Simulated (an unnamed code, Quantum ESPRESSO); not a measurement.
# Screening and band shifts of 1T-BiSCl, 1 layer, part 4 of 6

How does 1T-BiSCl, 1 layer respond to a gate-like field without added charge?

Quantum ESPRESSO 7.5; plane-wave DFT, vdW-DF-cx, GBRV ultrasoft pseudopotentials made under PBE; geometry and cross-check by the unnamed code with PAW datasets.

So far. Step 5 (Band structure: no field): Along this path the valence top lies between K and Γ and the conduction bottom at Γ. Step 6 (Ground state: field 0.1 V/Å): The dipole goes from 0.0230 to 0.0598 e Å, 0.3683 e Å per V/Å.

### Step 7. Electrostatic potential

The input, f1.pot.in:

```
&inputpp
  prefix = 'f1'
  outdir = './out'
  filplot = 'f1.pot.dat'
  plot_num = 11
/
```

On the command line:

```bash
$ OMP_NUM_THREADS=1 mpirun -n 4 pp.x -in f1.pot.in > f1.pot.out
```

Numbers from this step:

```
slope of the potential above                                          : 0.1000 eV/Å
upper vacuum line continued to the top atoms, over the valence top    : 6.751 eV
slope of the potential below                                          : 0.09999 eV/Å
lower vacuum line continued to the bottom atoms, over the valence top : 7.186 eV
```

The slope in the vacuum is 0.100 eV/Å for an applied 0.10 V/Å, as it should be.

### Step 8. SCF with pw.x: field 0.2 V/Å

The input, f2.in:

```
&control
  prefix = 'f2'
  outdir = './out'
  pseudo_dir = './pseudo'
  calculation = 'scf'
  tprnfor = .true.
  tefield = .true.
  dipfield = .true.
/
&system
  ibrav = 0
  nat = 3
  ntyp = 3
  ecutwfc = 40
  ecutrho = 200
  input_dft = 'vdw-df-cx'
  occupations = 'smearing'
  smearing = 'fd'
  degauss = 0.004
  edir = 3
  emaxpos = 0.97
  eopreg = 0.04
  eamp = 0.00388938
/
&electrons
  conv_thr = 1e-09
  mixing_beta = 0.4
  electron_maxstep = 120
  mixing_mode = 'plain'
  startingpot = 'file'
/
ATOMIC_SPECIES
  Cl  35.4500  cl_pbe_v1.4.uspp.F.UPF
  Bi  208.9804  bi_pbe_v1.uspp.F.UPF
  S   32.0600  s_pbe_v1.4.uspp.F.UPF
CELL_PARAMETERS angstrom
  4.07472293590053 0.00000000000000 0.00000000000000
  -2.03736146795027 3.52881357587297 -0.00000000000000
  0.00000000000000 -0.00000000000000 19.80923411790000
ATOMIC_POSITIONS crystal
  Cl  0.666666666667 0.333333333333 0.417635879536
  Bi  0.000000000000 0.000000000000 0.506333772830
  S   0.333333333333 0.666666666667 0.577946939634
K_POINTS automatic
  12 12 1 0 0 0
```

On the command line:

```bash
$ cp -r out/f0.save out/f2.save
$ OMP_NUM_THREADS=1 mpirun -n 4 pw.x -nk 4 -in f2.in > f2.out
```

The program printed:

```text
[banner, memory and clock lines left out]
Program PWSCF v.7.5 starts
[...]
number of electrons       =        28.00
     number of Kohn-Sham states=           18
     kinetic-energy cutoff     =      40.0000  Ry
     charge density cutoff     =     200.0000  Ry
[...]
number of k points=    74  Fermi-Dirac smearing, width (Ry)=  0.0040
[...]
Dense  grid:    91843 G-vectors     FFT dimensions: (  36,  36, 180)
[...]
The initial density is read from file :
[...]
negative rho (up, down):  6.129E-02 0.000E+00
[...]
Starting wfcs are   17 randomized atomic wfcs +    1 random wfcs
[...]
negative rho (up, down):  6.141E-02 0.000E+00
[...]
estimated scf accuracy    <       0.02836271 Ry
[...]
negative rho (up, down):  6.131E-02 0.000E+00
[...]
estimated scf accuracy    <       0.17022747 Ry
[...]
negative rho (up, down):  6.130E-02 0.000E+00
[...]
estimated scf accuracy    <       0.00013866 Ry
[...]
negative rho (up, down):  6.129E-02 0.000E+00
[...]
estimated scf accuracy    <       0.00001240 Ry
[...]
negative rho (up, down):  6.129E-02 0.000E+00
[...]
estimated scf accuracy    <       0.00000060 Ry
[...]
negative rho (up, down):  6.129E-02 0.000E+00
[...]
estimated scf accuracy    <       0.00000013 Ry
[...]
negative rho (up, down):  6.129E-02 0.000E+00
[...]
estimated scf accuracy    <       0.00000002 Ry
[...]
negative rho (up, down):  6.129E-02 0.000E+00
[...]
estimated scf accuracy    <          6.5E-09 Ry
[...]
negative rho (up, down):  6.129E-02 0.000E+00
[...]
Computed dipole along edir(3) :
        Dipole                0.1826 Ry au,          0.4641 Debye
        Dipole field          0.0012 Ry au,
        E field amplitude [Ha a.u.]:  3.8894E-03
        Potential amp.        0.1937 Ry
        Total length         35.9367 bohr
[...]
the Fermi energy is    -2.4374 ev
!    total energy              =    -242.31003464 Ry
     estimated scf accuracy    <          3.5E-10 Ry
     smearing contrib. (-TS)   =      -0.00000000 Ry
     internal energy E=F+TS    =    -242.31003464 Ry
[...]
one-electron contribution =    -803.34747859 Ry
     hartree contribution      =     406.60678349 Ry
     xc contribution           =     -81.88479768 Ry
     ewald contribution        =     236.31666058 Ry
     electric field correction =      -0.00120245 Ry
     convergence has been achieved in   9 iterations
     negative rho (up, down):  6.129E-02 0.000E+00
[...]
Total force =     0.006401     Total SCF correction =     0.000040
[...]
```

This step gave:

| Quantity | Value |
| --- | --- |
| free energy | -3296.7960 eV |
| Fermi energy | -2.437 eV |
| dipole along the normal | 0.09662 e·Å |
| valence top, on the run's zero | -3.398 eV |
| conduction bottom, on the run's zero | -1.646 eV |
| gap by band count | 1.752 eV |

The dipole goes from 0.0230 to 0.0966 e Å, 0.3683 e Å per V/Å.

### Step 9. Electrostatic potential

The input, f2.pot.in:

```
&inputpp
  prefix = 'f2'
  outdir = './out'
  filplot = 'f2.pot.dat'
  plot_num = 11
/
```

On the command line:

```bash
$ OMP_NUM_THREADS=1 mpirun -n 4 pp.x -in f2.pot.in > f2.pot.out
```

Numbers from this step:

- slope of the potential above: 0.2000 eV/Å
- upper vacuum line continued to the top atoms, over the valence top: 6.656 eV
- slope of the potential below: 0.2000 eV/Å
- lower vacuum line continued to the bottom atoms, over the valence top: 7.237 eV

The slope in the vacuum is 0.200 eV/Å for an applied 0.20 V/Å, as it should be.

### Step 10. Band structure: field 0.2 V/Å

The input, f2.bands.in:

```
&control
  prefix = 'f2.bands'
  outdir = './out'
  pseudo_dir = './pseudo'
  calculation = 'bands'
  tefield = .true.
  dipfield = .true.
/
&system
  ibrav = 0
  nat = 3
  ntyp = 3
  ecutwfc = 40
  ecutrho = 200
  input_dft = 'vdw-df-cx'
  occupations = 'smearing'
  smearing = 'fd'
  degauss = 0.004
  edir = 3
  emaxpos = 0.97
  eopreg = 0.04
  eamp = 0.00388938
  nbnd = 20
/
&electrons
  conv_thr = 1e-07
  mixing_beta = 0.4
  electron_maxstep = 120
  mixing_mode = 'local-TF'
/
ATOMIC_SPECIES
  Cl  35.4500  cl_pbe_v1.4.uspp.F.UPF
  Bi  208.9804  bi_pbe_v1.uspp.F.UPF
  S   32.0600  s_pbe_v1.4.uspp.F.UPF
CELL_PARAMETERS angstrom
  4.07472293590053 0.00000000000000 0.00000000000000
  -2.03736146795027 3.52881357587297 -0.00000000000000
  0.00000000000000 -0.00000000000000 19.80923411790000
ATOMIC_POSITIONS crystal
  Cl  0.666666666667 0.333333333333 0.417635879536
  Bi  0.000000000000 0.000000000000 0.506333772830
  S   0.333333333333 0.666666666667 0.577946939634
K_POINTS crystal_b
4
  0.0000000000 0.0000000000 0.0000000000 14
  0.5000000000 0.0000000000 0.0000000000 14
  0.3333333333 0.3333333333 0.0000000000 14
  0.0000000000 0.0000000000 0.0000000000 1
```

On the command line:

```bash
$ cp -r out/f2.save out/f2.bands.save
$ cp out/f2.xml out/f2.bands.xml
$ OMP_NUM_THREADS=1 mpirun -n 4 pw.x -nk 4 -in f2.bands.in > f2.bands.out
```

The program printed:

```text
[banner, memory and clock lines left out]
Program PWSCF v.7.5 starts
[citation notice left out]

[...]
bravais-lattice index     =            0
     lattice parameter (alat)  =       7.7001  a.u.
     unit-cell volume          =    1922.1669 (a.u.)^3
     number of atoms/cell      =            3
     number of atomic types    =            3
     number of electrons       =        28.00
     number of Kohn-Sham states=           20
     kinetic-energy cutoff     =      40.0000  Ry
     charge density cutoff     =     200.0000  Ry
     Exchange-correlation= VDW-DF-CX
                           (   1   4  27   0   1   0   0)

[...]
PseudoPot. # 1 for Cl read from file:
     ./pseudo/cl_pbe_v1.4.uspp.F.UPF
     Pseudo is Ultrasoft + core correction, Zval =  7.0
     Generated by new atomic code, or converted to UPF format
     Using radial grid of  909 points,  6 beta functions with:
                l(1) =   0
                l(2) =   0
                l(3) =   1
                l(4) =   1
                l(5) =   2
                l(6) =   2
     Q(r) pseudized with  8 coefficients,  rinner =    1.300   1.300   1.300
                                                       1.300   1.300

     PseudoPot. # 2 for Bi read from file:
     ./pseudo/bi_pbe_v1.uspp.F.UPF
     Pseudo is Ultrasoft + core correction, Zval = 15.0
     Generated by new atomic code, or converted to UPF format
     Using radial grid of  899 points,  6 beta functions with:
                l(1) =   0
                l(2) =   0
                l(3) =   1
                l(4) =   1
                l(5) =   2
                l(6) =   2
     Q(r) pseudized with  6 coefficients,  rinner =    1.000   1.000   1.000
                                                       1.000   1.000

     PseudoPot. # 3 for S  read from file:
     ./pseudo/s_pbe_v1.4.uspp.F.UPF
     Pseudo is Ultrasoft + core correction, Zval =  6.0
     Generated by new atomic code, or converted to UPF format
     Using radial grid of  907 points,  6 beta functions with:
                l(1) =   0
                l(2) =   0
                l(3) =   1
                l(4) =   1
                l(5) =   2
                l(6) =   2
     Q(r) pseudized with  8 coefficients,  rinner =    1.300   1.300   1.300
                                                       1.300   1.300

     atomic species   valence    mass     pseudopotential
     Cl                7.00    35.45000     Cl( 1.00)
     Bi               15.00   208.98040     Bi( 1.00)
     S                 6.00    32.06000     S ( 1.00)

     No symmetry found

[...]
number of k points=    43  Fermi-Dirac smearing, width (Ry)=  0.0040
[...]
Dense  grid:    91843 G-vectors     FFT dimensions: (  36,  36, 180)

     Smooth grid:    65779 G-vectors     FFT dimensions: (  32,  32, 160)

     Check: negative core charge=   -0.000004

     The potential is recalculated from file :
     ./out/f2.bands.save/charge-density

     negative rho (up, down):  6.129E-02 0.000E+00

     %%%%%%%%%%%%%%%%%%%%%%%%%%%%%%%%%%%%%%%%%%%%%%%%%%%%%%%%%%%%%%%%%%%%%%%%
     %                                                                      %
     % You are using vdW-DF, which was implemented by the Thonhauser group. %
     % possible and the two reviews that describe the various versions:     %
     %                                                                      %
     %                                                                      %
     % If you are calculating stress with vdW-DF, please also cite:         %
     %                                                                      %
     %                                                                      %
     %%%%%%%%%%%%%%%%%%%%%%%%%%%%%%%%%%%%%%%%%%%%%%%%%%%%%%%%%%%%%%%%%%%%%%%%

     %%%%%%%%%%%%%%%%%%%%%%%%%%%%%%%%%%%%%%%%%%%%%%%%%%%%%%%%%%%%%%%%%%%%%%%%
     %                                                                      %
     %  vdW-DF NEWS:                                                        %
     %                                                                      %
     %  * vdW-DF3 is now available. DOI: 10.1021/acs.jctc.0c00471           %
     %    use with input_dft = 'vdW-DF3-opt1' or 'vdW-DF3-opt2'             %
     %                                                                      %
     %  * Unscreened and range-separated hybrid vdW-DF-cx functionals       %
     %    DOI: 10.1063/1.4986522 and 10.1088/1361-648X/ac2ad2               %
     %    use with input_dft = 'vdW-DF-cx0'    and 'vdW-DF-ahcx'            %
     %  * Unscreened and range-separated hybrid vdW-DF2-b86r functionals    %
     %    DOI: 10.1063/1.4986522 and DOI: 10.1103/PhysRevX.12.041003        %
     %    use with input_dft = 'vdW-DF2-br0' and 'vdW-DF2-ahbr'             %
     %                                                                      %
     %%%%%%%%%%%%%%%%%%%%%%%%%%%%%%%%%%%%%%%%%%%%%%%%%%%%%%%%%%%%%%%%%%%%%%%%

     Adding external electric field

     Computed dipole along edir(3) :
        Dipole                0.1826 Ry au,          0.4641 Debye
        Dipole field          0.0012 Ry au,

        E field amplitude [Ha a.u.]:  3.8894E-03
        Potential amp.        0.1937 Ry
        Total length         35.9367 bohr

     Starting wfcs are   17 randomized atomic wfcs +    3 random wfcs

     Band Structure Calculation
     Davidson diagonalization with overlap

     ethr =  3.57E-10,  avg # of iterations = 57.3

     End of band structure calculation

          k = 0.0000 0.0000 0.0000 (  8241 PWs)   bands (ev):

   -25.6585 -25.6450 -25.6450 -25.6366 -25.6366 -17.7096 -15.8354 -11.3244
    -5.1840  -5.1551  -5.1551  -4.3051  -4.3051  -3.6554  -1.6463  -0.1457
    -0.1457   2.0359   2.8180   2.9196

          k = 0.0357 0.0206 0.0000 (  8235 PWs)   bands (ev):

   -25.6583 -25.6451 -25.6446 -25.6368 -25.6366 -17.7034 -15.8273 -11.3369
    -5.2738  -5.1691  -5.1115  -4.3635  -4.3103  -3.6130  -1.5923  -0.1588
    -0.1251   2.0537   2.8323   2.9411

[...]
```

Numbers from this step:

| Item | Value |
| --- | --- |
| valence top, on the run's zero | -3.385 eV |
| gap by band count | 1.739 eV |

Band numbers count within the set of bands kept for display. Electronic bands along the path, in eV, zero at the highest filled level of the SCF mesh; v1 is the highest filled band, c1 the lowest empty one:

| point | v4 | v3 | v2 | v1 | c1 | c2 | c3 | c4 |
| --- | --- | --- | --- | --- | --- | --- | --- | --- |
| Γ | -1.76 | -0.91 | -0.91 | -0.26 | 1.75 | 3.25 | 3.25 | 5.43 |
| halfway | -2.26 | -1.22 | -1.08 | -0.14 | 2.62 | 3.90 | 3.92 | 6.16 |
| M | -2.53 | -1.21 | -1.17 | -0.67 | 2.80 | 4.31 | 4.62 | 6.60 |
| halfway | -2.64 | -1.44 | -1.10 | -0.39 | 3.47 | 4.09 | 4.62 | 7.06 |
| K | -3.08 | -1.48 | -1.07 | -0.27 | 3.90 | 4.25 | 4.54 | 7.98 |
| halfway | -2.07 | -1.39 | -1.12 | -0.07 | 3.15 | 3.55 | 4.18 | 6.42 |
| Γ | -1.76 | -0.91 | -0.91 | -0.26 | 1.75 | 3.25 | 3.25 | 5.43 |

Upper empty bands that drop with the field can be states of the vacuum, held by the sawtooth; they depend on the cell's width.

Along this path the valence top lies between K and Γ and the conduction bottom at Γ.

### Step 11. SCF with pw.x: field 0.3 V/Å

f3.in is the input of step 8 with these lines changed:

```diff
@@ -1,3 +1,3 @@
 &control
-  prefix = 'f2'
+  prefix = 'f3'
   outdir = './out'
@@ -22,3 +22,3 @@
   eopreg = 0.04
-  eamp = 0.00388938
+  eamp = 0.00583407
 /
```

On the command line:

```bash
$ cp -r out/f0.save out/f3.save
$ OMP_NUM_THREADS=1 mpirun -n 4 pw.x -nk 4 -in f3.in > f3.out
```

The program printed:

```text
[banner, memory and clock lines left out]
Program PWSCF v.7.5 starts
[...]
number of electrons       =        28.00
     number of Kohn-Sham states=           18
     kinetic-energy cutoff     =      40.0000  Ry
     charge density cutoff     =     200.0000  Ry
[...]
number of k points=    74  Fermi-Dirac smearing, width (Ry)=  0.0040
[...]
Dense  grid:    91843 G-vectors     FFT dimensions: (  36,  36, 180)
[...]
The initial density is read from file :
[...]
negative rho (up, down):  6.129E-02 0.000E+00
[...]
Starting wfcs are   17 randomized atomic wfcs +    1 random wfcs
[...]
negative rho (up, down):  6.149E-02 0.000E+00
[...]
estimated scf accuracy    <       0.06383530 Ry
[...]
negative rho (up, down):  6.135E-02 0.000E+00
[...]
estimated scf accuracy    <       0.38919848 Ry
[...]
negative rho (up, down):  6.132E-02 0.000E+00
[...]
estimated scf accuracy    <       0.00057806 Ry
[...]
negative rho (up, down):  6.130E-02 0.000E+00
[...]
estimated scf accuracy    <       0.00007249 Ry
[...]
negative rho (up, down):  6.130E-02 0.000E+00
[...]
estimated scf accuracy    <       0.00000704 Ry
[...]
negative rho (up, down):  6.129E-02 0.000E+00
[...]
estimated scf accuracy    <       0.00000078 Ry
[...]
negative rho (up, down):  6.129E-02 0.000E+00
[...]
estimated scf accuracy    <       0.00000005 Ry
[...]
negative rho (up, down):  6.130E-02 0.000E+00
[...]
estimated scf accuracy    <       0.00000002 Ry
[...]
negative rho (up, down):  6.130E-02 0.000E+00
[...]
Computed dipole along edir(3) :
        Dipole                0.2522 Ry au,          0.6411 Debye
        Dipole field          0.0016 Ry au,
        E field amplitude [Ha a.u.]:  5.8341E-03
        Potential amp.        0.3008 Ry
        Total length         35.9367 bohr
[...]
the Fermi energy is    -2.4142 ev
!    total energy              =    -242.31088013 Ry
     estimated scf accuracy    <          5.9E-10 Ry
     smearing contrib. (-TS)   =      -0.00000000 Ry
     internal energy E=F+TS    =    -242.31088013 Ry
[...]
one-electron contribution =    -803.35694860 Ry
     hartree contribution      =     406.61699496 Ry
     xc contribution           =     -81.88505996 Ry
     ewald contribution        =     236.31666058 Ry
     electric field correction =      -0.00252711 Ry
     convergence has been achieved in   9 iterations
     negative rho (up, down):  6.130E-02 0.000E+00
[...]
Total force =     0.006922     Total SCF correction =     0.000058
[...]
```

Numbers from this step:

```
free energy                          : -3296.8075 eV
Fermi energy                         : -2.414 eV
dipole along the normal              : 0.1335 e·Å
valence top, on the run's zero       : -3.368 eV
conduction bottom, on the run's zero : -1.629 eV
```

The dipole goes from 0.0230 to 0.1335 e Å, 0.3684 e Å per V/Å.

### Step 12. Electrostatic potential

The input, f3.pot.in:

```
&inputpp
  prefix = 'f3'
  outdir = './out'
  filplot = 'f3.pot.dat'
  plot_num = 11
/
```

On the command line:

```bash
$ OMP_NUM_THREADS=1 mpirun -n 4 pp.x -in f3.pot.in > f3.pot.out
```

Numbers from this step:

* slope of the potential above: 0.3000 eV/Å
* upper vacuum line continued to the top atoms, over the valence top: 6.563 eV
* slope of the potential below: 0.3000 eV/Å
* lower vacuum line continued to the bottom atoms, over the valence top: 7.290 eV

The slope in the vacuum is 0.300 eV/Å for an applied 0.30 V/Å, as it should be.

Each curve counts from the valence top of its own run.

The potential energy (potential at 0 V/Å) oscillates, so the rows of the table below give means over windows of 1 Å about each position, cut where the curve ends. Its maxima inside the range that stand out by 2 % of the span (Å: eV): 9.0: 0.0542, 10.9: -4.36. Its minima: 8.3: -6.33, 10.0: -13.0, 11.3: -6.35.

The runs together. The potential energy by z; means over each step:

| z (Å) | potential at 0 V/Å (eV) | potential at 0.1 V/Å (eV) | potential at 0.2 V/Å (eV) | potential at 0.3 V/Å (eV) |
| --- | --- | --- | --- | --- |
| 0 | 7.12 | 6.45 | 5.78 | 5.11 |
| 1 | 7.13 | 6.46 | 5.78 | 5.11 |
| 2 | 7.13 | 6.56 | 5.98 | 5.41 |
| 3 | 7.13 | 6.66 | 6.18 | 5.71 |
| 4 | 7.13 | 6.76 | 6.38 | 6.01 |
| 5 | 7.13 | 6.86 | 6.58 | 6.31 |
| 6 | 7.11 | 6.93 | 6.75 | 6.58 |
| 7 | 6.42 | 6.34 | 6.25 | 6.16 |
| 8 | -2.06 | -2.10 | -2.14 | -2.17 |
| 9 | -2.09 | -2.10 | -2.12 | -2.14 |
| 10 | -10.8 | -10.8 | -10.8 | -10.8 |
| 11 | -5.69 | -5.69 | -5.70 | -5.70 |
| 12 | 0.460 | 0.474 | 0.486 | 0.499 |
| 13 | 6.43 | 6.50 | 6.57 | 6.64 |
| 14 | 6.82 | 6.99 | 7.15 | 7.31 |
| 15 | 6.84 | 7.10 | 7.37 | 7.63 |
| 16 | 6.85 | 7.21 | 7.57 | 7.93 |
| 17 | 6.85 | 7.31 | 7.77 | 8.23 |
| 18 | 6.85 | 7.41 | 7.97 | 8.53 |
| 19 | 6.86 | 7.44 | 8.02 | 8.60 |

[end of part 4 of 6]

[Logs are printed without paths, hosts, clocks, repeated set-up lines and the standing remarks that a program may print on its own settings, such as how far it seeks lower states.]

[Hosts, paths, dates, database ids (printed as entryN), source tags and the programs' standing remarks are cut or masked in the printed files.]

[Maps of the electrostatic potential energy from the unnamed code leave out the sawtooth potential of an applied field or a dipole correction, so their vacuum need not be flat; planar profiles and work functions include it.]
